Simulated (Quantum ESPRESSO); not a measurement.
**BaF2 (Frankdicksonite): phonons by level of theory**

How much do the vibrations of BaF2 (Frankdicksonite) move from one level of theory to another?

Main program and level: Quantum ESPRESSO 7.5; DFT LDA, scalar-relativistic, plane waves, PseudoDojo norm-conserving pseudopotentials.

Most raw output is cut from this account.

**1. The structure**

Symmetry: Fm-3m, No. 225, cubic system. Conventional cell: a = 6.200 Å, b = 6.200 Å, c = 6.200 Å, α = 90.00°, β = 90.00°, γ = 90.00°. Nearest to Ba lie 8 F at 2.68 Å. Nearest to F lie 4 Ba at 2.68 Å. Farther neighbours and most contacts between anions are not listed.

**2. A first look**

Before anything dear is run, a loose run with smearing shows whether this is a metal and how far the cell is from rest.

probe.in

```
 &control
    calculation='scf',
    prefix='x',
    outdir='./tmp',
    pseudo_dir='./pseudo',
    tprnfor=.true.,
    tstress=.true.,
    verbosity='high',
 /
 &system
    ibrav=0,
    nat=3,
    ntyp=2,
    ecutwfc=84.0,
    occupations='smearing',
    smearing='gaussian',
    degauss=0.01,
 /
 &electrons
    conv_thr=1.0d-07,
    mixing_beta=0.7,
    electron_maxstep=100,
 /
ATOMIC_SPECIES
 Ba    137.3270  Ba.upf
 F      18.9984  F.upf
CELL_PARAMETERS angstrom
    -3.100050000    0.000000000    3.100050000
     0.000000000    3.100050000    3.100050000
    -3.100050000    3.100050000    0.000000000
ATOMIC_POSITIONS crystal
 Ba     0.000000000   0.000000000   0.000000000
 F      0.750000000   0.750000000   0.750000000
 F      0.250000000   0.250000000   0.250000000
K_POINTS automatic
 6 6 6 0 0 0
```

Launch:

```bash
$ OMP_NUM_THREADS=1 mpirun -n 4 pw.x -nk 4 -in probe.in > probe.out
```

Elapsed: 6.8 s, on 4 MPI ranks of Arm Neoverse V1, shared host; 27 s of CPU time.

Read from the output:

| Item | Value |
| --- | --- |
| volume per atom | 19.86 Å³ |
| pressure | -4.15 GPa |
| gap on the k-mesh | 6.451 eV |

A gap of 6.5 eV opens on this mesh, so the crystal is taken as an insulator; the start stands at -4.2 GPa.

**3. Relaxing the cell and atoms**

The relaxation runs at a cutoff a fifth above that of the response, since stress converges more slowly with the basis than frequencies do. Forces and stress are brought to rest with tight thresholds.

relax.in

```
 &control
    calculation='vc-relax',
    prefix='x',
    outdir='./tmp',
    pseudo_dir='./pseudo',
    tprnfor=.true.,
    tstress=.true.,
    forc_conv_thr=2.0d-05,
    etot_conv_thr=1.0d-07,
    nstep=40,
 /
 &system
    ibrav=0,
    nat=3,
    ntyp=2,
    ecutwfc=101,
    occupations='fixed',
    nbnd=14,
 /
 &electrons
    conv_thr=1.0d-11,
    mixing_beta=0.7,
    electron_maxstep=100,
 /
 &ions
 /
 &cell
    press_conv_thr=0.2,
 /
ATOMIC_SPECIES
 Ba    137.3270  Ba.upf
 F      18.9984  F.upf
CELL_PARAMETERS angstrom
    -3.100050000    0.000000000    3.100050000
     0.000000000    3.100050000    3.100050000
    -3.100050000    3.100050000    0.000000000
ATOMIC_POSITIONS crystal
 Ba     0.000000000   0.000000000   0.000000000
 F      0.750000000   0.750000000   0.750000000
 F      0.250000000   0.250000000   0.250000000
K_POINTS automatic
 8 8 8 0 0 0
```

Launch:

```bash
$ OMP_NUM_THREADS=1 mpirun -n 4 pw.x -nk 4 -in relax.in > relax.out
```

Wall time 1.9 min (4 MPI ranks); 7.6 min of CPU time.

The steps of the relaxation:

| step | energy less that of the first step (eV) | largest force (eV/Å) | pressure (GPa) | volume (Å³) |
| --- | --- | --- | --- | --- |
| 1 | 0.0000 | 0.0000 | -4.15 | 59.58 |
| 2 | -0.0281 | 0.0000 | -3.02 | 58.33 |
| 3 | -0.0519 | 0.0000 | -1.05 | 56.49 |
| 4 | -0.0547 | 0.0000 | 0.10 | 55.55 |
| 5 | -0.0547 | 0.0000 | 0.00 | 55.64 |
| 6 | -0.0547 | 0.0000 | 0.00 | 55.63 |
| 7 | -0.0546 | 0.0000 | -0.01 | 55.63 |

| conventional cell, symmetrised | before | after | change |
| --- | --- | --- | --- |
| a (Å) | 6.200 | 6.060 | -2.3 % |
| b (Å) | 6.200 | 6.060 | -2.3 % |
| c (Å) | 6.200 | 6.060 | -2.3 % |
| volume (Å³/atom) | 19.86 | 18.54 | -6.6 % |

Final coordinates:

```xyz
3
Lattice="-3.0300 0.0000 3.0300 0.0000 3.0300 3.0300 -3.0300 3.0300 0.0000" Properties=species:S:1:pos:R:3 pbc="T T T"
Ba    0.0000    0.0000    0.0000
F    -4.5450    4.5450    4.5450
F    -1.5150    1.5150    1.5150
```

The last row of the table of steps is pw.x's closing run on a basis chosen anew for the final cell, so its energy can jump.

Numbers from this step:

```yaml
volume_per_atom: 18.54 Å³
pressure: -0.006000 GPa
gap_on_the_k_mesh: 6.712 eV
```

The volume changes by -6.6 % from the cell with which this run began.

**4. Ground state**

Perturbation theory inherits every error of the wavefunctions, so the threshold is set near the limit of the arithmetic. With a gap, occupations are fixed, which also allows the response to an electric field.

scf.in

```
 &control
    calculation='scf',
    prefix='x',
    outdir='./tmp',
    pseudo_dir='./pseudo',
    tprnfor=.true.,
    tstress=.true.,
 /
 &system
    ibrav=0,
    nat=3,
    ntyp=2,
    ecutwfc=84.0,
    occupations='fixed',
    nbnd=14,
 /
 &electrons
    conv_thr=1.0d-12,
    mixing_beta=0.7,
    electron_maxstep=100,
 /
ATOMIC_SPECIES
 Ba    137.3270  Ba.upf
 F      18.9984  F.upf
CELL_PARAMETERS angstrom
    -3.029967808    0.000000000    3.029967808
     0.000000000    3.029967808    3.029967808
    -3.029967808    3.029967808    0.000000000
ATOMIC_POSITIONS crystal
 Ba     0.000000000   0.000000000   0.000000000
 F      0.750000000   0.750000000   0.750000000
 F      0.250000000   0.250000000   0.250000000
K_POINTS automatic
 8 8 8 0 0 0
```

Launch:

```bash
$ OMP_NUM_THREADS=1 mpirun -n 4 pw.x -nk 4 -in scf.in > scf.out
```

Run time: 13 s. Hardware: 4 MPI ranks.

This step gave:

```yaml
pressure: -0.008 GPa
```

The cell stands at -0.008 GPa, close enough for phonons.

**5. Zone-centre response**

At q = 0 one unit cell holds all displacements; symmetry groups them into irreducible representations that are solved one by one. The response to a field gives ε∞ and the Born charges, which polar modes need.

ph.in

```
phonons
 &inputph
    prefix='x',
    outdir='./tmp',
    fildyn='g.dyn',
    tr2_ph=1.0d-18,
    epsil=.true.,
 /
0.000000000000 0.000000000000 0.000000000000
```

Launch:

```bash
$ OMP_NUM_THREADS=1 mpirun -n 4 ph.x -nk 4 -in ph.in > ph.out
```

It took 5 min on 4 MPI ranks.

Numbers from this step:

```yaml
miss_of_the_charge_sum_rule: 9.00e-5 e
largest_acoustic_frequency_at_the_zone_centre_before_the_sum_rule: -1.08 cm⁻¹
highest_optical_zone_centre_mode_no_lo_to_term: 258.7 cm⁻¹
lowest_optical_zone_centre_mode: 202.2 cm⁻¹
mean_high_frequency_dielectric_constant: 2.449
largest_born_charge_in_size_third_of_the_trace: 2.617 e
```

Born charge (rows field, columns displacement), before the sum rule (e), principal values of the symmetric part by kind of site:

| atom | atoms with these values | low | middle | high | mean |
| --- | --- | --- | --- | --- | --- |
| Ba1 | 1 | 2.62 | 2.62 | 2.62 | 2.62 |
| F2 | 2 | -1.31 | -1.31 | -1.31 | -1.31 |

In full for F2:

```
-1.31  0.00  0.00
 0.00 -1.31  0.00
 0.00  0.00 -1.31
```

High-frequency dielectric tensor:

```
2.45 0.00 0.00
0.00 2.45 0.00
0.00 0.00 2.45
```

The acoustic modes at Γ come out as far as 1.1 cm⁻¹ from zero, where they should vanish, a small numerical error; the Born charges miss their sum rule by 9.0e-5 e, which is good.

**6. Zone-centre analysis**

A rigid shift of the crystal must cost nothing, but grids and finite bases break this; the acoustic sum rule is imposed before the matrix is diagonalised again. With Born charges the intensities follow, and the static dielectric tensor.

dynmat.in

```
 &input
    fildyn='g.dyn',
    asr='simple',
    fileig='dynmat.eig',
    lperm=.true.,
 /
```

Launch:

```bash
$ dynmat.x -in dynmat.in > dynmat.out
```

Run time: 0.47 s. Hardware: 1 thread.

Read from the output:

```yaml
highest_optical_zone_centre_mode_no_lo_to_term: 258.8 cm⁻¹
mean_static_dielectric_constant: 7.429
```

Unit eigenvectors of the mass-weighted matrix after the sum rule; no LO-TO term. The modes at Γ (shares of kinetic energy by element, %):

| mode | frequency (cm⁻¹) | symmetry | Ba % | F % |
| --- | --- | --- | --- | --- |
| 1 | 0.0 | acoustic | 78 | 22 |
| 2 | 0.0 | acoustic | 78 | 22 |
| 3 | 0.0 | acoustic | 78 | 22 |
| 4 | 202.2 | T1u | 22 | 78 |
| 5 | 202.2 | T1u | 22 | 78 |
| 6 | 202.2 | T1u | 22 | 78 |
| 7 | 258.8 | T2g | 0 | 100 |
| 8 | 258.8 | T2g | 0 | 100 |
| 9 | 258.8 | T2g | 0 | 100 |

Displacements in mode 6 (202.2 cm⁻¹), the largest set to 1:
```
Ba1 -0.28  0.05 -0.15
F2   1.00 -0.19  0.54
F3   1.00 -0.19  0.54
```

Displacements in mode 9 (258.8 cm⁻¹), the largest set to 1:
```
Ba1  0.00  0.00  0.00
F2  -0.70  1.00  0.15
F3   0.70 -1.00 -0.15
```

Degenerate modes summed, no LO-TO term. Lines of the infrared spectrum (strongest = 100):

| position (cm⁻¹) | lines merged | label | IR intensity, relative |
| --- | --- | --- | --- |
| 202 | 3 | T1u | 100 |
| 259 | 3 | T2g | 0.0 |

Static dielectric tensor (ions relaxed, fixed cell):

```
7.43 0.00 0.00
0.00 7.43 0.00
0.00 0.00 7.43
```

The rule moves no optical mode by more than 0.1 cm⁻¹.

**7. Modes along a direction of q (1 0 0)**

A longitudinal polar mode sets up a macroscopic field that stiffens it; the term hangs on the direction from which q goes to zero.

dynmat.in

```
 &input
    fildyn='g.dyn',
    asr='simple',
    fileig='dynmat.eig',
    q(1)=1.0,
    q(2)=0.0,
    q(3)=0.0,
 /
```

Launch:

```bash
$ dynmat.x -in dynmat.in > dynmat.out
```

Elapsed: 0.47 s, on 1 thread.

Read from the output:

```yaml
highest_mode_moved_by_the_lo_to_term: 352.1 cm⁻¹
```

Zone-centre frequencies as printed; negative means imaginary. Modes:

| mode | frequency (cm⁻¹) |
| --- | --- |
| 1 | 0 |
| 2 | 0 |
| 3 | 0 |
| 4 | 202.2 |
| 5 | 202.2 |
| 6 | 258.8 |
| 7 | 258.8 |
| 8 | 258.8 |
| 9 | 352.1 |

The field moves one mode, from 202 to 352 cm⁻¹; the others stay.

**8. Relaxation, PBE, PseudoDojo NC**

Each level has its own equilibrium cell, and frequencies belong to that cell.

The potential files change with the level, under the same file names as before.

This step: DFT PBE, scalar-relativistic, plane waves, PseudoDojo norm-conserving pseudopotentials (Quantum ESPRESSO 7.5).

Edit relax.in of step 3 so:

```diff
@@ -33,5 +33,5 @@
 CELL_PARAMETERS angstrom
-    -3.100050000    0.000000000    3.100050000
-     0.000000000    3.100050000    3.100050000
-    -3.100050000    3.100050000    0.000000000
+    -3.029967808    0.000000000    3.029967808
+     0.000000000    3.029967808    3.029967808
+    -3.029967808    3.029967808    0.000000000
 ATOMIC_POSITIONS crystal
```

Launch:

```bash
$ OMP_NUM_THREADS=1 mpirun -n 4 pw.x -nk 4 -in relax.in > relax.out
```

Elapsed: 2 min, on 4 MPI ranks.

Relaxation path:

| step | energy less that of the first step (eV) | largest force (eV/Å) | pressure (GPa) | volume (Å³) |
| --- | --- | --- | --- | --- |
| 1 | 0.0000 | 0.0000 | 6.60 | 55.63 |
| 2 | -0.0622 | 0.0000 | 4.00 | 57.53 |
| 3 | -0.0988 | 0.0000 | 1.58 | 59.66 |
| 4 | -0.1067 | 0.0000 | 0.17 | 61.14 |
| 5 | -0.1068 | 0.0000 | 0.01 | 61.32 |
| 6 | -0.1068 | 0.0000 | 0.00 | 61.33 |
| 7 | -0.1071 | 0.0000 | 0.00 | 61.33 |

| conventional cell, symmetrised | before | after | change |
| --- | --- | --- | --- |
| a (Å) | 6.060 | 6.260 | +3.3 % |
| b (Å) | 6.060 | 6.260 | +3.3 % |
| c (Å) | 6.060 | 6.260 | +3.3 % |
| volume (Å³/atom) | 18.54 | 20.44 | +10.2 % |

Final coordinates:

```
Ba F
1.0
    -3.13001    0.00000    3.13001
     0.00000    3.13001    3.13001
    -3.13001    3.13001    0.00000
Ba F
1 2
Direct
  0.00000 0.00000 0.00000
  0.75000 0.75000 0.75000
  0.25000 0.25000 0.25000
```

Read from the output:

- volume per atom: 20.44 Å³
- pressure: 0.002 GPa
- gap on the k-mesh: 6.685 eV

The volume changes by +10.2 % from the cell with which this run began.

**9. Ground state, PBE, PseudoDojo NC**

Edit scf.in of step 4 so:

```diff
@@ -25,5 +25,5 @@
 CELL_PARAMETERS angstrom
-    -3.029967808    0.000000000    3.029967808
-     0.000000000    3.029967808    3.029967808
-    -3.029967808    3.029967808    0.000000000
+    -3.130014553    0.000000000    3.130014553
+     0.000000000    3.130014553    3.130014553
+    -3.130014553    3.130014553    0.000000000
 ATOMIC_POSITIONS crystal
```

Launch:

```bash
$ OMP_NUM_THREADS=1 mpirun -n 4 pw.x -nk 4 -in scf.in > scf.out
```

Wall time 18 s (4 MPI ranks).

Read from the output:

```
pressure : -0.001 GPa
```

**10. Zone-centre response, PBE, PseudoDojo NC**

It starts from a fresh copy of the ground state of step 9.

ph.in is that of step 5.

Launch:

```bash
$ OMP_NUM_THREADS=1 mpirun -n 4 ph.x -nk 4 -in ph.in > ph.out
```

Run time: 6.7 min. Hardware: 4 MPI ranks; 27 min of CPU time.

Read from the output:

```
miss of the charge sum rule                                       : 8.00e-5 e
largest acoustic frequency at the zone centre before the sum rule : -0.31 cm⁻¹
highest optical zone-centre mode (no LO-TO term)                  : 232.8 cm⁻¹
lowest optical zone-centre mode                                   : 166.4 cm⁻¹
mean high-frequency dielectric constant                           : 2.322
largest Born charge in size (third of the trace)                  : 2.570 e
```

Born charge (rows field, columns displacement), before the sum rule (e), principal values of the symmetric part by kind of site:

| atom | atoms with these values | low | middle | high | mean |
| --- | --- | --- | --- | --- | --- |
| Ba1 | 1 | 2.57 | 2.57 | 2.57 | 2.57 |
| F2 | 2 | -1.28 | -1.28 | -1.28 | -1.28 |

In full for Ba1:

```
2.57 0.00 0.00
0.00 2.57 0.00
0.00 0.00 2.57
```

The acoustic modes at Γ come out as far as 0.3 cm⁻¹ from zero, where they should vanish, a small numerical error; the Born charges miss their sum rule by 8.0e-5 e, which is good.

**11. Zone-centre analysis, PBE, PseudoDojo NC**

dynmat.in

```
 &input
    fildyn='g.dyn',
    asr='simple',
    fileig='dynmat.eig',
    lperm=.true.,
 /
```

Launch:

```bash
$ dynmat.x -in dynmat.in > dynmat.out
```

Elapsed: 0.47 s, on 1 thread.

Numbers from this step:

* mean static dielectric constant: 8.751

Unit eigenvectors of the mass-weighted matrix after the sum rule; no LO-TO term. Modes at Γ, with each element's share of the kinetic energy:

| mode | frequency (cm⁻¹) | symmetry | Ba % | F % |
| --- | --- | --- | --- | --- |
| 1 | 0.0 | acoustic | 78 | 22 |
| 2 | 0.0 | acoustic | 78 | 22 |
| 3 | 0.0 | acoustic | 78 | 22 |
| 4 | 166.4 | T1u | 22 | 78 |
| 5 | 166.4 | T1u | 22 | 78 |
| 6 | 166.4 | T1u | 22 | 78 |
| 7 | 232.8 | T2g | 0 | 100 |
| 8 | 232.8 | T2g | 0 | 100 |
| 9 | 232.8 | T2g | 0 | 100 |

Displacements in mode 5 (166.4 cm⁻¹), the largest set to 1:
```
Ba1  0.22 -0.28  0.00
F2  -0.79  1.00 -0.02
F3  -0.79  1.00 -0.02
```

Displacements in mode 8 (232.8 cm⁻¹), the largest set to 1:
```
Ba1  0.00  0.00  0.00
F2   0.00  0.00  1.00
F3   0.00  0.00 -1.00
```

With PBE and PseudoDojo NC the highest optical mode lies at 233 cm⁻¹, -10.0 % from the first level, in a cell 10.2 % larger.

**12. Check by a frozen phonon, PBE, PseudoDojo NC**

The atoms are moved along one mode, by 0.015 Å at most in any Cartesian component, and the restoring forces give its frequency without the response code: a check of the response kernel of this functional.

frozen.in

```
 &control
    calculation='scf',
    prefix='x',
    outdir='./tmp',
    pseudo_dir='./pseudo',
    tprnfor=.true.,
 /
 &system
    ibrav=0,
    nat=3,
    ntyp=2,
    ecutwfc=84.0,
    occupations='fixed',
    nbnd=14,
 /
 &electrons
    conv_thr=1.0d-11,
    mixing_beta=0.7,
    electron_maxstep=100,
 /
ATOMIC_SPECIES
 Ba    137.3270  Ba.upf
 F      18.9984  F.upf
CELL_PARAMETERS angstrom
    -3.130014553    0.000000000    3.130014553
     0.000000000    3.130014553    3.130014553
    -3.130014553    3.130014553    0.000000000
ATOMIC_POSITIONS crystal
 Ba     0.000000000   0.000000000   0.000000000
 F      0.748250354   0.751749646   0.746957336
 F      0.251749646   0.248250354   0.253042664
K_POINTS automatic
 8 8 8 0 0 0
```

Launch:

```bash
$ OMP_NUM_THREADS=1 mpirun -n 4 pw.x -nk 4 -in frozen.in > frozen.out
```

Elapsed: 2.3 min, on 4 MPI ranks; 9.1 min of CPU time.

Read from the output:

| Property | Result |
| --- | --- |
| gap on the k-mesh | 6.683 eV |
| frequency from the forces | 232.8 cm⁻¹ |
| frequency from linear response | 232.8 cm⁻¹ |

The forces give 232.8 cm⁻¹ against 232.8 cm⁻¹ from linear response after the sum rule.

**13. A frozen mode, PBE, PseudoDojo NC**

Edit frozen.in of step 12 so:

```diff
@@ -28,5 +28,5 @@
 ATOMIC_POSITIONS crystal
- Ba     0.000000000   0.000000000   0.000000000
- F      0.748250354   0.751749646   0.746957336
- F      0.251749646   0.248250354   0.253042664
+ Ba     0.001249593  -0.001120870   0.000076543
+ F      0.745483869   0.754050783   0.749723821
+ F      0.245483869   0.254050783   0.249723821
 K_POINTS automatic
```

Elapsed: 2.3 min, on 4 MPI ranks.

This step gave:

| Quantity | Value |
| --- | --- |
| gap on the k-mesh | 6.685 eV |
| frequency from the forces | 166.5 cm⁻¹ |
| frequency from linear response | 166.4 cm⁻¹ |

The forces give 166.5 cm⁻¹ against 166.4 cm⁻¹ from linear response after the sum rule.

**14. Relaxation, PBE+D3(BJ), GBRV ultrasoft**

The potential files change with the level, under the same file names as before.

This step: DFT PBE+D3(BJ), scalar-relativistic, plane waves, GBRV ultrasoft pseudopotentials (Quantum ESPRESSO 7.5).

Edit relax.in of step 8 so:

```diff
@@ -15,5 +15,9 @@
     ntyp=2,
-    ecutwfc=101,
+    ecutwfc=54,
+    ecutrho=324.0,
     occupations='fixed',
     nbnd=14,
+    vdw_corr='grimme-d3',
+    dftd3_version=4,
+    dftd3_threebody=.false.,
  /
```

Launch:

```bash
$ OMP_NUM_THREADS=1 mpirun -n 4 pw.x -nk 4 -in relax.in > relax.out
```

It took 58 s on 4 MPI ranks; 3.9 min of CPU time.

Relaxation path:

| step | energy less that of the first step (eV) | largest force (eV/Å) | pressure (GPa) | volume (Å³) |
| --- | --- | --- | --- | --- |
| 1 | 0.0000 | 0.0000 | 5.82 | 55.63 |
| 2 | -0.0482 | 0.0000 | 3.51 | 57.30 |
| 3 | -0.0761 | 0.0000 | 1.33 | 59.17 |
| 4 | -0.0815 | 0.0000 | 0.12 | 60.38 |
| 5 | -0.0816 | 0.0000 | 0.01 | 60.50 |
| 6 | -0.0816 | 0.0000 | 0.00 | 60.51 |
| 7 | -0.0824 | 0.0000 | -0.01 | 60.51 |

| conventional cell, symmetrised | before | after | change |
| --- | --- | --- | --- |
| a (Å) | 6.060 | 6.232 | +2.8 % |
| b (Å) | 6.060 | 6.232 | +2.8 % |
| c (Å) | 6.060 | 6.232 | +2.8 % |
| volume (Å³/atom) | 18.54 | 20.17 | +8.8 % |

The relaxed structure:

```xyz
3
Lattice="-3.1160 0.0000 3.1160 0.0000 3.1160 3.1160 -3.1160 3.1160 0.0000" Properties=species:S:1:pos:R:3 pbc="T T T"
Ba    0.0000    0.0000    0.0000
F    -4.6740    4.6740    4.6740
F    -1.5580    1.5580    1.5580
```

This step gave:

```yaml
volume_per_atom: 20.17 Å³
pressure: -0.005 GPa
gap_on_the_k_mesh: 6.738 eV
```

The volume changes by +8.8 % from the cell with which this run began.

**15. Ground state, PBE+D3(BJ), GBRV ultrasoft**

Edit scf.in of step 9 so:

```diff
@@ -12,5 +12,9 @@
     ntyp=2,
-    ecutwfc=84.0,
+    ecutwfc=45.0,
+    ecutrho=270.0,
     occupations='fixed',
     nbnd=14,
+    vdw_corr='grimme-d3',
+    dftd3_version=4,
+    dftd3_threebody=.false.,
  /
@@ -25,5 +29,5 @@
 CELL_PARAMETERS angstrom
-    -3.130014553    0.000000000    3.130014553
-     0.000000000    3.130014553    3.130014553
-    -3.130014553    3.130014553    0.000000000
+    -3.116018242    0.000000000    3.116018242
+     0.000000000    3.116018242    3.116018242
+    -3.116018242    3.116018242    0.000000000
 ATOMIC_POSITIONS crystal
```

Launch:

```bash
$ OMP_NUM_THREADS=1 mpirun -n 4 pw.x -nk 4 -in scf.in > scf.out
```

Wall time 12 s (4 MPI ranks); 47 s of CPU time.

Numbers from this step:

| Property | Result |
| --- | --- |
| pressure | -0.003000 GPa |

**16. Hessian of the dispersion term, PBE+D3(BJ), GBRV ultrasoft**

The dispersion term is no part of the electronic response, so its second derivatives are made apart and read by ph.x.

d3hess.in

```
 &input
    prefix='x',
    outdir='./tmp',
    step=0.001,
 /
```

Launch:

```bash
$ d3hess.x -in d3hess.in > d3hess.out
```

Wall time 2.3 s (1 thread).

**17. Zone-centre response, PBE+D3(BJ), GBRV ultrasoft**

It starts from a fresh copy of the ground state of step 15.

ph.in is that of step 10.

Launch:

```bash
$ OMP_NUM_THREADS=1 mpirun -n 4 ph.x -nk 4 -in ph.in > ph.out
```

Elapsed: 2.6 min, on 4 MPI ranks; 10 min of CPU time.

Numbers from this step:

```
miss of the charge sum rule                                       : 5.70e-4 e
largest acoustic frequency at the zone centre before the sum rule : 1.22 cm⁻¹
highest optical zone-centre mode (no LO-TO term)                  : 238.5 cm⁻¹
lowest optical zone-centre mode                                   : 175.7 cm⁻¹
mean high-frequency dielectric constant                           : 2.346
largest Born charge in size (third of the trace)                  : 2.594 e
```

Born charge (rows field, columns displacement), before the sum rule (e), principal values of the symmetric part by kind of site:

| atom | atoms with these values | low | middle | high | mean |
| --- | --- | --- | --- | --- | --- |
| Ba1 | 1 | 2.59 | 2.59 | 2.59 | 2.59 |
| F2 | 2 | -1.30 | -1.30 | -1.30 | -1.30 |

In full for Ba1:

```
2.59 0.00 0.00
0.00 2.59 0.00
0.00 0.00 2.59
```

The acoustic modes at Γ come out as far as 1.2 cm⁻¹ from zero, where they should vanish, a small numerical error; the Born charges miss their sum rule by 5.7e-4 e, which is good.

[end of part 1 of 3]

[Host names and launcher messages were left out of these logs when they were recorded.]

[Logs are printed without paths, hosts, clocks, repeated set-up lines and the standing remarks that a program may print on its own settings, such as how far it seeks lower states.]

[Hosts, paths, dates, database ids (printed as entryN), source tags and the programs' standing remarks are cut or masked in the printed files.]
